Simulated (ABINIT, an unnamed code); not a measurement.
# PbSe (Clausthalite): G0W0 with ABINIT, start to end, part 3 of 3

Aim: the G0W0 gap of PbSe (Clausthalite) on PBE, step by step.

ABINIT 10.8.3; PBE and many-body steps on it, plane waves. Known limits of the many-body steps: not at the basis limit; model gap, bands may invert with spin-orbit coupling; screening runs away on this mesh; no spin-orbit coupling; coarse k mesh.

So far. Step 4 (Empty states on the mesh, 4×4×4 mesh, 271 bands): On this mesh the gap is 0.296 eV. Step 5 (Screening, 4×4×4 mesh, 247 bands, screening to 209.5 eV): Local fields lower ε∞ by 8 %. The value itself is an artefact of the mesh, where one narrow direct gap carries too much weight.

## 6. Self-energy, 4×4×4 mesh, 247 bands, screening to 209.5 eV

The self-energy is evaluated for the states that the input lists, and the levels follow from it, in one-shot runs by the linearised quasiparticle equation.

This step: G0W0 on PBE, plane waves, norm-conserving pseudopotentials.

run.abi

```
acell 3*1.0 Angstrom
rprim 
  -0.000000000000 3.060650000000 3.060650000000
  3.060650000000 0.000000000000 3.060650000000
  3.060650000000 3.060650000000 -0.000000000000
ntypat 2
znucl 82 34
natom 2
typat 1 2
xred 
  0.000000000000 0.000000000000 0.000000000000
  0.500000000000 0.500000000000 0.500000000000
pp_dirpath "pseudos"
pseudos "Pb.upf, Se.upf"
ecut 48
ngkpt 4 4 4
nshiftk 1
shiftk 0 0 0
kptopt 1
chksymbreak 0
istwfk *1
occopt 1
irdwfk 1
optdriver 4
nband 247
gwcalctyp 0
ecutsigx 48
symsigma 1
nkptgw 2
kptgw 
  0.5000000000 0.0000000000 0.0000000000
  0.0000000000 0.0000000000 0.0000000000
bdgw 
  21 26
  21 26
ecuteps 7.7
irdscr 1
ppmodel 1
indata_prefix "in"
outdata_prefix "out"
tmpdata_prefix "tmp"
```

The run is started by

```console
$ OMP_NUM_THREADS=1 mpirun -n 8 abinit run.abi > log
```

Numbers of over 12 decimals in the logs are rounded to 6 here.

The program printed:

```text
.Version 10.8.3 of ABINIT. v10.8.2 released Aug 2026.

 Symmetries : space group Fm -3 m (#225); Bravais cF (face-center cubic)
[... echo of the input left out ...]
== DATASET  1 ==================================================================
-   mpi_nproc: 8, omp_nthreads: 1 (-1 if OMP is not activated)

--- !DatasetInfo
iteration_state: {dtset: 1, }
dimensions: {natom: 2, nkpt: 8, mband: 247, nsppol: 1, nspinor: 1, nspden: 1, mpw: 6183, }
cutoff_energies: {ecut:  48.0, pawecutdg:  -1.0, }
electrons: {nelect:   4.60000000E+01, charge:   0.00000000E+00, occopt:   1.00000000E+00, tsmear:   1.00000000E-02, }

 SIGMA: Calculation of the GW corrections

 Based on a program developped by R.W. Godby, V. Olevano, G. Onida, and L. Reining.
 Incorporated in ABINIT by V. Olevano, G.-M. Rignanese, and M. Torrent.
.Using double precision arithmetic ; gwpc =  8

[... cell and pseudopotentials left out ...]
--------------------------------------------------------------------------------

 ==== K-mesh for the wavefunctions ====
 Number of points in the irreducible wedge :     8
[... list of points left out ...]
 Together with 48 symmetry operations and time-reversal symmetry
 yields    64 points in the full Brillouin Zone.

 ==== Q-mesh for screening function ====
 Number of points in the irreducible wedge :     8
[... list of points left out ...]
 Together with 48 symmetry operations and time-reversal symmetry
 yields    64 points in the full Brillouin Zone.

 vcoul_init : cutoff-mode = AUXILIARY_FUNCTION
 q-points for optical limit:   1
     1)      0.000010    0.000020    0.000030
 setmesh: FFT mesh size selected  =    54x   54x   54
          total number of points  =       157464

 Number of electrons calculated from density =   46.0000; Expected =   46.0000
 average of density, n =  0.118875
 r_s =    1.2617
 omega_plasma =   33.2584 [eV]

 === KS Band Gaps ===
  >>>> For spin  1
   Minimum direct gap =   0.2959 [eV], located at k-point      :   0.5000  0.0000  0.0000
   Fundamental gap    =   0.2959 [eV], Top of valence bands at :   0.5000  0.0000  0.0000
                                       Bottom of conduction at :   0.5000  0.0000  0.0000
 SIGMA fundamental parameters:
 PLASMON POLE MODEL  1
 number of plane-waves for SigmaX                 6183
 number of plane-waves for SigmaC and W            411
 number of plane-waves for wavefunctions          6183
 number of bands                                   247
 number of independent spin polarizations            1
 number of spinorial components                      1
 number of k-points in IBZ                           8
 number of q-points in IBZ                           8
 number of symmetry operations                      48
 number of k-points in BZ                           64
 number of q-points in BZ                           64
 number of frequencies for dSigma/dE                 9
 frequency step for dSigma/dE [eV]                0.25
 number of omega for Sigma on real axis              0
 max omega for Sigma on real axis  [eV]           0.00
 zcut for avoiding poles [eV]                     0.10

 EPSILON^-1 parameters (SCR file):
 dimension of the eps^-1 matrix on file            411
 dimension of the eps^-1 matrix used               411
 number of plane-waves for wavefunctions          6183
 number of bands                                   247
 number of q-points in IBZ                           8
 number of frequencies                               2
 number of real frequencies                          1
 number of imag frequencies                          1

 matrix elements of self-energy operator (all in [eV])

 Perturbative Calculation

--- !SelfEnergy_ee
iteration_state: {dtset: 1, }
kpoint     : [   0.500,    0.000,    0.000, ]
spin       : 1
KS_gap     :    0.296
QP_gap     :    0.403
Delta_QP_KS:    0.107
data: !SigmaeeData |
     Band     E0 <VxcDFT>   SigX SigC(E0)      Z dSigC/dE  Sig(E)    E-E0       E
       21   5.727 -13.877 -16.260   1.639   0.786  -0.272 -14.462  -0.585   5.142
       22   5.727 -13.877 -16.260   1.639   0.786  -0.272 -14.462  -0.585   5.142
       23   7.196 -14.437 -15.504   0.583   0.798  -0.254 -14.823  -0.386   6.810
       24   7.492 -10.428  -7.248  -3.523   0.812  -0.231 -10.706  -0.278   7.213
       25   8.899 -10.877  -7.330  -3.744   0.810  -0.234 -11.037  -0.160   8.739
       26   8.899 -10.877  -7.330  -3.744   0.810  -0.234 -11.037  -0.160   8.739

--- !SelfEnergy_ee
iteration_state: {dtset: 1, }
kpoint     : [   0.000,    0.000,    0.000, ]
spin       : 1
KS_gap     :    6.592
QP_gap     :    7.192
Delta_QP_KS:    0.600
data: !SigmaeeData |
     Band     E0 <VxcDFT>   SigX SigC(E0)      Z dSigC/dE  Sig(E)    E-E0       E
       21   5.319 -13.402 -15.941   1.777   0.783  -0.276 -13.999  -0.597   4.721
       22   5.319 -13.402 -15.941   1.777   0.783  -0.276 -13.999  -0.597   4.721
       23   5.319 -13.402 -15.941   1.777   0.783  -0.276 -13.999  -0.597   4.721
       24  11.911 -12.072  -7.231  -4.838   0.793  -0.261 -12.070   0.003  11.914
       25  11.911 -12.072  -7.231  -4.838   0.793  -0.261 -12.070   0.003  11.914
       26  11.911 -12.072  -7.231  -4.838   0.793  -0.261 -12.070   0.003  11.914

== END DATASET(S) ==============================================================
================================================================================

 -outvars: echo values of variables after computation  --------
           etotal      0.0000000000E+00
            nband         247
             nkpt           8
          spgroup         225
 [... the other variables as echoed above ...]

 Calculation completed.
```

This step gave:

- G0W0 gap on the points computed: 0.4030 eV
- starting gap on the mesh: 0.2961 eV
- k of the valence top: 0.5, 0, 0
- k of the conduction bottom: 0.5, 0, 0
- Z at the valence top: 0.798
- Z at the conduction bottom: 0.812
- least direct G0W0 gap on the computed points: 0.4030 eV

The gap on the mesh goes from 0.30 eV to 0.40 eV, a correction of +0.11 eV.

Limits: finite bands, cutoff and mesh; model gap, bands may invert with spin-orbit coupling; no spin-orbit coupling; coarse k mesh. v1 is the top filled band, c1 the lowest empty one. The levels before and after the correction (eV, zero at the valence-band top of each column):

```tsv
	conduction bottom	valence top
Kohn-Sham	0.30	0.00
G0W0	0.40	0.00
```

```tsv
	level	energy (eV)
Kohn-Sham	(0.5 0 0) v3-v2	-1.469
Kohn-Sham	(0.5 0 0) v1	0.000
Kohn-Sham	(0.5 0 0) c1	0.296
Kohn-Sham	(0.5 0 0) c2-c3	1.703
G0W0	(0.5 0 0) v3-v2	-1.668
G0W0	(0.5 0 0) v1	0.000
G0W0	(0.5 0 0) c1	0.403
G0W0	(0.5 0 0) c2-c3	1.929
```

## 8. Results

```yaml
pbe_gap: 0.30 eV, direct
g0w0_gap_on_the_mesh: 0.40 eV
gw_settings: 4×4×4 mesh, 247 bands, screening to 209.5 eV, Godby-Needs plasmon pole
known_limits: not at the basis limit; model gap, bands may invert with spin-orbit coupling; screening runs away on this mesh; no spin-orbit coupling; coarse k mesh
```

In words: G0W0 moves the gap on the mesh from 0.30 eV to 0.40 eV (+0.11 eV), with Z of 0.80 and 0.81 at the edges. Local fields lower the RPA ε∞ on this mesh from 117.04 to 107.25. Only 2 of the mesh's irreducible points were corrected, so a valley elsewhere could overtake. Bands and cutoff are finite, so the gap is not at the basis limit. The miss can reach some tenths of an eV and take either sign; the mesh is an error of its own. In the G0W0 run levels were corrected at 2 k points alone, so a gap called «on the mesh» is the least over those, and an edge elsewhere would be missed. The 4×4×4 mesh is coarse for this cell, which bears on the long-range parts of exchange and screening. Where an edge is built on 6p states of lead, bismuth or thallium, scalar-relativistic gaps usually stand too wide, by a few tenths to over one eV. With atoms this heavy and so narrow a gap, spin-orbit coupling can invert the bands. These scalar-relativistic gaps are then model values, not to be set against experiment, and a spin-orbit change taken from DFT can't simply be added. On this mesh the RPA ε∞ passes 90, more than nearly any semiconductor shows; a coarse mesh does this where one point with a narrow direct gap carries much weight. The screening is then too strong, and the G0W0 gap should not be taken as the material's.

[Paths, hosts, dates, memory and timing lines, banners, echoed tables and standing remarks are left out of the program output.]

[Logs are printed without paths, hosts, clocks, repeated set-up lines and the standing remarks that a program may print on its own settings, such as how far it seeks lower states.]

[Runs of the session that timed out or met a known fault of the program may be left out.]

[Hosts, paths, dates, database ids (printed as entryN), source tags and the programs' standing remarks are cut or masked in the printed files.]

[G0W0 gaps are taken among the corrected bands and points alone; a level outside them can change the order at an edge.]

[Where the unnamed code stands beside ABINIT at settings called matched, ABINIT's density can come from a denser mesh and the files from another edition; pairs whose starting gaps differed by over 0.03 eV were left out, so agreement reads better than it is.]
